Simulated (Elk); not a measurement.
# EuAl2Si2: moments or none

Aim: find out whether EuAl2Si2 carries moments when they start parallel, and what they gain.

Program: Elk 11.2.3 (patched build). Level of theory: PBE; all-electron APW+lo, Dirac cores, scalar-relativistic bands. Results are calculated unless marked as measured.

## (1) Set-up

Symmetry: P-3m1, No. 164, trigonal system. Conventional cell: a = 4.181 Å, b = 4.181 Å, c = 7.259 Å, α = 90.00°, β = 90.00°, γ = 120.00°. Nearest to Eu lie 6 Si at 3.07 Å. Nearest to Al lie 4 Si at 2.54 to 2.67 Å. Si has 4 Al at 2.54 to 2.67 Å and 3 Eu at 3.07 Å nearest. Farther neighbours are not listed.

## (2) Order 1, typed as ferro +

Parallel moments need no larger cell; this start tests for a ferromagnetic state only.

The last three numbers of an atom's line are a seed field in its sphere. It points against the wanted moment and shrinks by the factor reducebf each loop.

elk.in

```
tasks
  0
  33
  73

xctype
  20

reducebf
  0.6

epsengy
  1e-05

maxscl
  100

rgkmax
  7.0

nempty
  12

swidth
  0.003

lmaxi
  3

spinpol
  .true.

sppath
  './'

avec
  7.90094492706 0.00000000000 0.00000000000
  -3.95047246353 6.84241902069 0.00000000000
  0.00000000000 0.00000000000 13.71752193866

atoms
  3
  'Eu.in'
  1
  0.0000000000 0.0000000000 0.0000000000   0.000000 0.000000 -0.500000
  'Al.in'
  2
  0.3333333333 0.6666666667 0.6298000000   0.000000 0.000000 0.000000
  0.6666666667 0.3333333333 0.3702000000   0.000000 0.000000 0.000000
  'Si.in'
  2
  0.3333333333 0.6666666667 0.2617000000   0.000000 0.000000 0.000000
  0.6666666667 0.3333333333 0.7383000000   0.000000 0.000000 0.000000

ngridk
  8 8 4

plot3d
  0 0 0
  1 0 0
  0 1 0
  0 0 1
  21 21 37
```

The run is started by

```
$ OMP_NUM_THREADS=2 elk
```

Numbers of over 12 decimals in the logs are rounded to 6 here.

What it wrote:

```text
Warning(gndstate): core states of species 2 leak from the muffin-tin :   0.4652070349E-03
Warning(gndstate): core states of species 3 leak from the muffin-tin :   0.1354299731E-02

--- INFO.OUT ---
┌─────────────────────────┐
│ Elk code version 11.2.3 │
└─────────────────────────┘

All units are atomic (Hartree, Bohr, etc.)

┌─────────────────────────────────────────────────┐
│ Ground-state run starting from atomic densities │
└─────────────────────────────────────────────────┘

Lattice vectors :
   7.900944927       0.000000000       0.000000000
  -3.950472464       6.842419021       0.000000000
   0.000000000       0.000000000       13.71752194

Reciprocal lattice vectors :
  0.7952447923      0.4591347949      -0.000000000
   0.000000000      0.9182695898       0.000000000
   0.000000000      -0.000000000      0.4580408426

Unit cell volume      :    741.5908528
Brillouin zone volume :   0.3344839173

Muffin-tin inner radius fraction :   0.1000000000E-01

Nuclei treated as point charges

Species : 1 (Eu)
 parameters loaded from : Eu.in
 name : europium
 nuclear charge    :   -63.00000000
 electronic charge :    63.00000000
 atomic mass :    277013.4259
 muffin-tin radius :    2.800000000
 number of radial points in muffin-tin :   1393
 inner part over the whole radius :   0.9899008687E-02
 number on inner part of muffin-tin    :    997
 approximate nuclear radius :   0.9548609764E-04
 number of mesh points to nuclear radius :    510
 atomic positions (lattice), magnetic fields (Cartesian) :
  1 :   0.00000000  0.00000000  0.00000000    0.00000000  0.00000000 -0.50000000

Species : 2 (Al)
 parameters loaded from : Al.in
 name : aluminium
 nuclear charge    :   -13.00000000
 electronic charge :    13.00000000
 atomic mass :    49184.33496
 muffin-tin radius :    2.200000000
 number of radial points in muffin-tin :    793
 inner part over the whole radius :   0.9821194981E-02
 number on inner part of muffin-tin    :    552
 approximate nuclear radius :   0.5839653600E-04
 number of mesh points to nuclear radius :    244
 atomic positions (lattice), magnetic fields (Cartesian) :
  1 :   0.33333333 -0.33333333 -0.37020000    0.00000000  0.00000000  0.00000000
  2 :  -0.33333333  0.33333333  0.37020000    0.00000000  0.00000000  0.00000000

Species : 3 (Si)
 parameters loaded from : Si.in
 name : silicon
 nuclear charge    :   -14.00000000
 electronic charge :    14.00000000
 atomic mass :    51196.73458
 muffin-tin radius :    2.200000000
 number of radial points in muffin-tin :    793
 inner part over the whole radius :   0.9899632250E-02
 number on inner part of muffin-tin    :    553
 approximate nuclear radius :   0.5963282101E-04
 number of mesh points to nuclear radius :    246
 atomic positions (lattice), magnetic fields (Cartesian) :
  1 :   0.33333333 -0.33333333  0.26170000    0.00000000  0.00000000  0.00000000
  2 :  -0.33333333  0.33333333 -0.26170000    0.00000000  0.00000000  0.00000000

Total number of atoms per unit cell :    5
Total muffin-tin volume :    270.3612750
 ratio of muffin-tin to unit cell volume :   0.3645693228

Spin treatment :
 spin-polarised
 global magnetic field (Cartesian) :    0.000000000       0.000000000       0.000000000
 collinear magnetisation in z-direction

Number of Bravais lattice symmetries :   24
Number of crystal symmetries         :   12
Crystal has inversion symmetry
Real symmetric eigensolver will be used

k-point grid :      8     8     4
k-point offset :    0.000000000       0.000000000       0.000000000
k-point set is reduced with full crystal symmetry group
Total number of k-points :       35

Muffin-tin radius times maximum |G+k| :    7.000000000
 using average radius
Maximum |G+k| for APW functions       :    3.017241379
Maximum (1/2)|G+k|²                   :    4.551872771
Maximum |G| for potential and density :    12.00000000
Constant for pseudocharge density :    8
 order of it for each species :   15  15  15
 order of it for pair densities of each species (exact exchange by exxq0 0: 15) :   14   8   8
Radial integration step length :    1

G-vector grid sizes :     32    32    54
Number of G-vectors :    21521

Maximum angular momentum used for
 APW functions            :    8
 outer part of muffin-tin :    6
 inner part of muffin-tin :    3

Total nuclear charge    :   -117.0000000
Total core charge       :    74.00000000
Total valence charge    :    43.00000000
Total excess charge     :    0.000000000
Total electronic charge :    117.0000000

Effective Wigner radius, rₛ :    1.148056595

Number of empty states         :     60
Total number of valence states :    164
Total number of core states    :     74

Third-order local-orbitals added for an l without core states : T
Total number of local-orbitals :     62

Exchange-correlation functional :     20     0     0
 Perdew-Burke-Ernzerhof, Phys. Rev. Lett. 77, 3865 (1996)
 gradient requirement :    1
 generalised gradient approximation (GGA)

Smearing type :    3
 Fermi-Dirac
Smearing width :   0.3000000000E-02
Effective electronic temperature (K) :    947.3250744

Mixing type :    3
 Broyden mixing, J. Phys. A: Math. Gen. 17, L317 (1984)

Kohn-Sham potential initialised from atomic data

┌──────────────────────────────┐
│ Self-consistent loop started │
└──────────────────────────────┘

┌─────────────────┐
│ Loop number : 1 │
└─────────────────┘

Energies :
 Fermi                       :     0.210399
 sum of occupied eigenvalues :     -7262.1099908568
 electron kinetic            :      12802.050215507
 core electron kinetic       :      12549.742021818
 Coulomb                     :     -24397.492577874
 Coulomb potential           :     -19841.002721128
 nuclear-nuclear             :     -961.74993452713
 electron-nuclear            :     -27045.877785121
 Hartree                     :      3610.1351417742
 Madelung                    :     -14476.991217311
 xc potential                :     -222.93491263533
 xc effective B-field        :    -0.118746
 external B-field            :      0.000000
 exchange                    :     -311.80410877409
 correlation                 :     -5.637135
 electron entropic           :    -0.11950187168765E-01
 total energy                :     -11912.895556799
 (external B-field energy excluded from total)

Density of states at Fermi energy :    439.5323281
 (states/Hartree/unit cell)

Estimated indirect band gap :   0.1177410839E-03
 from k-point 17 to k-point 10
Estimated direct band gap   :   0.4275416752E-03
 at k-point 18

Charges :
 core                        :    74.00000000
 valence                     :    43.00000000
 interstitial                :    11.12551306
 muffin-tins (core leakage)
  species : 1 (Eu)
[...]
atom 2                    :  -0.9518287046E-03
 total in muffin-tins        :    3.036253749
 total moment                :    3.271491790

┌─────────────────┐
│ Loop number : 2 │
└─────────────────┘

Energies :
 Fermi                       :     0.190015
 sum of occupied eigenvalues :     -7263.8068049871
 electron kinetic            :      12827.539878704
 core electron kinetic       :      12546.307580912
 Coulomb                     :     -24428.567876693
 Coulomb potential           :     -19783.595734191
 nuclear-nuclear             :     -961.74993452713
 electron-nuclear            :     -27165.562770830
 Hartree                     :      3698.7448286642
 Madelung                    :     -14536.770009598
 xc potential                :     -307.39417170965
 xc effective B-field        :    -0.285980
 external B-field            :      0.000000
 exchange                    :     -314.02440400916
 correlation                 :     -5.653172
 electron entropic           :    -0.11206093035432E-01
 total energy                :     -11920.716779924
 (external B-field energy excluded from total)

Density of states at Fermi energy :    404.4377000
 (states/Hartree/unit cell)

Estimated indirect band gap :   0.6608292184E-04
 from k-point 14 to k-point 16
Estimated direct band gap   :   0.3832088363E-03
 at k-point 2

Charges :
 core                        :    74.00000000
 valence                     :    43.00000000
 interstitial                :    10.15759644
 muffin-tins (core leakage)
  species : 1 (Eu)
   atom 1                    :    59.25245213     (  0.1886618162E-04)
  species : 2 (Al)
   atom 1                    :    11.24733892     (  0.4845729771E-03)
   atom 2                    :    11.24733892     (  0.4845729771E-03)
  species : 3 (Si)
   atom 1                    :    12.54763679     (  0.1360946959E-02)
   atom 2                    :    12.54763679     (  0.1360946959E-02)
 total in muffin-tins        :    106.8424036
 total calculated charge     :    116.9959545
 total charge                :    117.0000000
 error                       :   0.4045506922E-02

Moments :
 interstitial                :   0.3211391585
 muffin-tins
  species : 1 (Eu)
   atom 1                    :    4.715083938
  species : 2 (Al)
   atom 1                    :   0.1072342856E-01
   atom 2                    :   0.1072342856E-01
  species : 3 (Si)
   atom 1                    :   0.5128612824E-02
   atom 2                    :   0.5128612824E-02
 total in muffin-tins        :    4.746788021
 total moment                :    5.067927179

RMS change in Kohn-Sham potential (target) :    2.535389801     (  0.1000000000E-05)
Absolute change in total energy (target)   :    7.821223125     (  0.1000000000E-04)

[... loops 3 to 23 left out ...]

┌──────────────────┐
│ Loop number : 24 │
└──────────────────┘

Energies :
 Fermi                       :     0.226081
 sum of occupied eigenvalues :     -7257.4182488798
 electron kinetic            :      12868.616855053
 core electron kinetic       :      12548.826345254
 Coulomb                     :     -24464.276372351
 Coulomb potential           :     -19705.642352376
 nuclear-nuclear             :     -961.74993452713
 electron-nuclear            :     -27315.006176416
 Hartree                     :      3812.4797385914
 Madelung                    :     -14611.455196164
 xc potential                :     -419.80731323759
 xc effective B-field        :    -0.585438
 external B-field            :      0.000000
 exchange                    :     -316.93030923828
 correlation                 :     -5.677119
 electron entropic           :    -0.19383889413389E-02
 total energy                :     -11918.268884160
 (external B-field energy excluded from total)

Density of states at Fermi energy :    50.89884872
 (states/Hartree/unit cell)

Estimated indirect band gap :   0.2224911617E-02
 from k-point 6 to k-point 14
Estimated direct band gap   :   0.5353256255E-02
 at k-point 14

Charges :
 core                        :    74.00000000
 valence                     :    43.00000000
 interstitial                :    9.014785028
 muffin-tins (core leakage)
  species : 1 (Eu)
   atom 1                    :    61.12576228     (  0.1782119096E-04)
  species : 2 (Al)
   atom 1                    :    11.17532701     (  0.4652070306E-03)
   atom 2                    :    11.17532701     (  0.4652070306E-03)
  species : 3 (Si)
   atom 1                    :    12.25439933     (  0.1354299716E-02)
   atom 2                    :    12.25439933     (  0.1354299716E-02)
 total in muffin-tins        :    107.9852150
 total calculated charge     :    116.9961831
 total charge                :    117.0000000
 error                       :   0.3816867210E-02

Moments :
 interstitial                :   0.2000826964
 muffin-tins
  species : 1 (Eu)
   atom 1                    :    6.762621700
  species : 2 (Al)
   atom 1                    :  -0.6847265057E-02
   atom 2                    :  -0.6847265057E-02
  species : 3 (Si)
   atom 1                    :  -0.3229884352E-01
   atom 2                    :  -0.3229884352E-01
 total in muffin-tins        :    6.684329483
 total moment                :    6.884412179

RMS change in Kohn-Sham potential (target) :   0.7440280266E-07 (  0.1000000000E-05)
Absolute change in total energy (target)   :   0.4878984328E-05 (  0.1000000000E-04)

Convergence targets achieved

┌──────────────────┐
│ Loop number : 25 │
└──────────────────┘

Energies :
 Fermi                       :     0.226081
 sum of occupied eigenvalues :     -7257.4182463676
 electron kinetic            :      12868.616857227
 core electron kinetic       :      12548.826345566
 Coulomb                     :     -24464.276373548
 Coulomb potential           :     -19705.642342963
 nuclear-nuclear             :     -961.74993452713
 electron-nuclear            :     -27315.006188207
 Hartree                     :      3812.4797491866
 Madelung                    :     -14611.455202066
 xc potential                :     -419.80732201256
 xc effective B-field        :    -0.585438
 external B-field            :      0.000000
 exchange                    :     -316.93030942589
 correlation                 :     -5.677119
 electron entropic           :    -0.19383840856891E-02
 total energy                :     -11918.268883361
 (external B-field energy excluded from total)

Density of states at Fermi energy :    50.89872302
 (states/Hartree/unit cell)

Estimated indirect band gap :   0.2224982416E-02
 from k-point 6 to k-point 14
Estimated direct band gap   :   0.5353353239E-02
 at k-point 14

Charges :
 core                        :    74.00000000
 valence                     :    43.00000000
 interstitial                :    9.014784917
 muffin-tins (core leakage)
  species : 1 (Eu)
   atom 1                    :    61.12576255     (  0.1782119507E-04)
  species : 2 (Al)
   atom 1                    :    11.17532694     (  0.4652070349E-03)
   atom 2                    :    11.17532694     (  0.4652070349E-03)
  species : 3 (Si)
   atom 1                    :    12.25439933     (  0.1354299731E-02)
   atom 2                    :    12.25439933     (  0.1354299731E-02)
 total in muffin-tins        :    107.9852151
 total calculated charge     :    116.9961831
 total charge                :    117.0000000
 error                       :   0.3816867232E-02

Moments :
 interstitial                :   0.2000838059
 muffin-tins
  species : 1 (Eu)
   atom 1                    :    6.762622382
  species : 2 (Al)
   atom 1                    :  -0.6847176181E-02
   atom 2                    :  -0.6847176181E-02
  species : 3 (Si)
   atom 1                    :  -0.3229931652E-01
   atom 2                    :  -0.3229931652E-01
 total in muffin-tins        :    6.684329397
 total moment                :    6.884413202

┌──────────────────────────────┐
│ Self-consistent loop stopped │
└──────────────────────────────┘

Warning : core states of species 2 leak from the muffin-tin :   0.4652070349E-03

Warning : core states of species 3 leak from the muffin-tin :   0.1354299731E-02

Wrote STATE.OUT
```

The job ended after 7.5 min (2 threads of Arm Neoverse V2, shared host; peak memory 0.33 GiB; 15 min of CPU time).

Spin moment in the muffin-tin sphere by atom:

```tsv
atom	spin moment in the muffin-tin sphere (μB)
Eu1	6.76
Al2	-0.01
Al3	-0.01
Si4	-0.03
Si5	-0.03
```

This step gave:

| Item | Value |
| --- | --- |
| density of states at the Fermi level | 1.870 states/eV/cell |
| moment between the spheres | 0.2001 μB |
| magnetization | 6.884 μB |
| final state | ferromagnetic |

After 25 cycles the largest moment stands at 6.76 μB.

(Part 1 of 2 ends here.)

[Logs and program files are shortened in this print: banners, set-up blocks, solver, clock and traceback lines can be left out without a mark of their own.]

[Logs are printed without paths, hosts, clocks, repeated set-up lines and the standing remarks that a program may print on its own settings, such as how far it seeks lower states.]

[Hosts, paths, dates, database ids (printed as entryN), source tags and the programs' standing remarks are cut or masked in the printed files.]

[Where a cell is said to come from a database of computed structures, the database is the Materials Project.]
